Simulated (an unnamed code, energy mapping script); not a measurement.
# MnS2 monolayer: energy mapping under PBE+U with a computed U, part 2 of 2

How strongly do the moments of MnS2 monolayer couple under PBE+U with a computed U? The plan is to run several orders and fit a Heisenberg model.

PBE with U on Mn d by linear response, ortho-atomic projectors; plane waves, U on orthogonalised atomic orbitals unless named otherwise, collinear spin, no spin–orbit coupling.

So far. Step 10 (Order 7: parallel, cell D of 12 atoms): The run ends ferromagnetic. For each magnetic atom its energy differs from the parallel run of the first cell by -1.31 meV, an error that one common reference would have brought in. Step 11 (Compensated ++−− start in cell D (12 atoms)): The run ends antiferromagnetic, 40.31 meV a magnetic atom above the parallel order of its cell (energies taken at zero occupation width, not the printed F).

**12. Uncompensated +++− start in cell D (12 atoms)**

This order reverses 2 of the 6 neighbours at 3.36 Å, 3 of the 6 neighbours at 5.82 Å and 2 of the 6 neighbours at 6.72 Å, counted for an average magnetic atom.

input.yaml

```yaml
crystal:
  lattice:
    - [3.362157862, 0.0, 0.0]
    - [-6.724315724, 11.64685648, 0.0]
    - [0.0, 0.0, 17.614128]
  atoms:
    - { symbol: Mn, position: [0.0, 0.0, 0.5], spin: 4.5 }
    - { symbol: Mn, position: [0.0, 0.25, 0.5], spin: 4.5 }
    - { symbol: Mn, position: [0.0, 0.5, 0.5], spin: 4.5 }
    - { symbol: Mn, position: [0.0, 0.75, 0.5], spin: -4.5 }
    - { symbol: S, position: [0.333333333, 0.166666667, 0.574205] }
    - { symbol: S, position: [0.333333333, 0.416666667, 0.574205] }
    - { symbol: S, position: [0.333333333, 0.666666667, 0.574205] }
    - { symbol: S, position: [0.333333333, 0.916666667, 0.574205] }
    - { symbol: S, position: [0.666666667, 0.083333333, 0.425795] }
    - { symbol: S, position: [0.666666667, 0.333333333, 0.425795] }
    - { symbol: S, position: [0.666666667, 0.583333333, 0.425795] }
    - { symbol: S, position: [0.666666667, 0.833333333, 0.425795] }
magnetization:
  spin_polarized: true
kpoints:
  mp_grid: { grid: [10, 5, 1] }
hamiltonian:
  xc: pbe
  hubbard:
    sites:
      - { species: Mn, l: d, u_eff: 5.11 }
      - { site: 0, l: d, u_eff: 5.11, starting_ns: [{ spin: up, occupation_matrix: mn1_major }, { spin: down, occupation_matrix: mn1_minor }] }
      - { site: 1, l: d, u_eff: 5.11, starting_ns: [{ spin: up, occupation_matrix: mn1_major }, { spin: down, occupation_matrix: mn1_minor }] }
      - { site: 2, l: d, u_eff: 5.11, starting_ns: [{ spin: up, occupation_matrix: mn1_major }, { spin: down, occupation_matrix: mn1_minor }] }
      - { site: 3, l: d, u_eff: 5.11, starting_ns: [{ spin: up, occupation_matrix: mn1_minor }, { spin: down, occupation_matrix: mn1_major }] }
    projectors: ortho-atomic
    occupation_matrices:
      mn1_major:
        matrix:
          - [0.992, 0.0, 0.0, 0.0, 0.0]
          - [0.0, 0.874, 0.0, 0.0, -0.082]
          - [0.0, 0.0, 0.874, -0.082, 0.0]
          - [0.0, 0.0, -0.082, 0.937, 0.0]
          - [0.0, -0.082, 0.0, 0.0, 0.937]
      mn1_minor:
        matrix:
          - [0.054, 0.0, 0.0, 0.0, 0.0]
          - [0.0, 0.232, 0.0, 0.0, 0.124]
          - [0.0, 0.0, 0.232, 0.124, 0.0]
          - [0.0, 0.0, 0.124, 0.148, 0.0]
          - [0.0, 0.124, 0.0, 0.0, 0.148]
scf:
  occupations: { method: fermi_dirac, width: 0.05 }
output:
  eigenvalues: true
```

Run with:

```bash
> dft run input.yaml --threads 4 --pin off --max-ram 8192MiB --backend cpu --events-out ev --progress --plain --runs-dir out
```

The job ended after 39 s (4 threads of Arm Neoverse V2, shared host; peak memory 2.6 GiB; 2.5 min of CPU time).

The run ends ferrimagnetic, 45.23 meV a magnetic atom above the parallel order of its cell (energies taken at zero occupation width, not the printed F).

**13. The fit**

Each energy difference is a sum of couplings weighted by the pairs that the order reverses. A few near shells are fitted to the differences by least squares. Energies are those extrapolated to zero occupation width, not the free energies F.

The orders that converged (zero: parallel moments in the same cell):

| order | atoms | energy (meV a magnetic atom) | moments (μB) | moments kept as typed | opposed neighbours at 3.36, 5.82, 6.72 Å |
| --- | --- | --- | --- | --- | --- |
| parallel in cell A | 6 | 0.00 | 3.53 | yes | 0, 0, 0 |
| compensated +− in cell A | 6 | 99.01 | 3.44 | yes | 4, 4, 0 |
| parallel in cell B | 9 | 0.00 | 3.53 | yes | 0, 0, 0 |
| uncompensated ++− in cell B | 9 | 78.79 | 3.40 to 3.47 | yes | 4, 0, 4 |
| parallel in cell C | 9 | 0.00 | 3.53 | yes | 0, 0, 0 |
| uncompensated ++− in cell C | 9 | 60.13 | 3.44 to 3.48 | yes | 2.67, 4, 2.67 |
| parallel in cell D | 12 | 0.00 | 3.53 | yes | 0, 0, 0 |
| compensated ++−− in cell D | 12 | 40.31 | 3.48 | yes | 2, 4, 4 |
| uncompensated +++− in cell D | 12 | 45.23 | 3.43 to 3.53 | yes | 2, 3, 2 |

The Heisenberg fit (each pair counts twice, positive J is ferromagnetic):

```
 pair  distance (Å)  neighbours  J (meV)
Mn–Mn          3.36           6     11.4
Mn–Mn          5.82           6    0.937
Mn–Mn          6.72           6    -1.60
```

Adding the shell at 8.90 Å gives 11, 0.95, -1.6 and -0.029 meV and a mean-field temperature of 501 K.

Limits of this fit: couplings between layers, chains or clusters are absent from the fit or under 2 % of the largest, so temperatures below mark short-range order; some orders are gapless and others have a gap.

In mean field these couplings order at 501 K.

**14. Finite temperature**

Mean field ignores fluctuations and overstates the ordering temperature, so the model is also sampled. The heat capacity peaks where order sets in.

Classical unit spins with these couplings on 30×30×1 copies of a cell that holds the lowest order (900 spins), heat-bath sweeps, cooled from random directions, 1004 sweeps to settle and 3014 measured at each temperature, averaged over 4 runs.

```
T (K)  heat capacity (k_B a spin)
 60.1                        1.04
  103                        1.11
  167                        1.21
  209                        1.33
  252                        1.67
  316                        1.38
  359                        1.08
  401                        0.84
  444                        0.65
  508                        0.49
  551                        0.39
```

The smoothed heat capacity has a broad peak at 258 K. An isotropic layer has no long-range order above 0 K, so no order parameter is shown.

**15. Comparison**

The first set of orders, under PBE+U (4 eV), took 12 min of CPU time summed over its finished orders (seed run apart), these 12 min, beside 4.3 min for the response run.

```csv
quantity,this set,first set
"J at 3.36 Å, meV",11.4,9.40
"J at 5.82 Å, meV",0.937,0.774
"J at 6.72 Å, meV",-1.60,-1.76
"ordering temperature, mean field, K",501,390
"heat-capacity peak, Monte Carlo, K",258,191
```

The coupling that led in the first set goes from 9.40 to 11.4 meV.

**16. Outcome**

```
lowest order tried                    : parallel
largest fitted value, Mn–Mn at 3.36 Å : 11.4 meV
ordering temperature, mean field      : 501 K
heat-capacity peak, Monte Carlo       : 258 K
```

In words: Of the orders tried, MnS2 monolayer prefers parallel moments under PBE+U (5.11 eV, computed). The coupling at 3.36 Å is 1.2 times that of the first set, at 1.4 times the CPU time. The largest fitted coupling is the Mn–Mn pair at 3.36 Å, ferromagnetic at 11 meV, across a ligand at about 92°. With 5 differences for 3 couplings the fit misses by 0.21 meV at most, a small part of the spread. In the fitted orders moments change by up to 3.8 % against the parallel run of the same cell, so their size stays put. The fit is in doubt: some orders are gapless and others have a gap. The couplings are then rough, the small ones most of all. The fitted couplings above 2 % of the largest link the moments within layers only, where isotropic couplings give no order above 0 K. The peak at 258 K marks where short-range order sets in on this finite lattice; real ordering needs anisotropy.

[Logs and program files are shortened in this print: banners, set-up blocks, solver, clock and traceback lines can be left out without a mark of their own.]

[Logs are printed without paths, hosts, clocks, repeated set-up lines and the standing remarks that a program may print on its own settings, such as how far it seeks lower states.]

[Hosts, paths, dates, database ids (printed as entryN), source tags and the programs' standing remarks are cut or masked in the printed files.]

[Where a cell is said to come from a database of computed structures, the database is the Materials Project.]
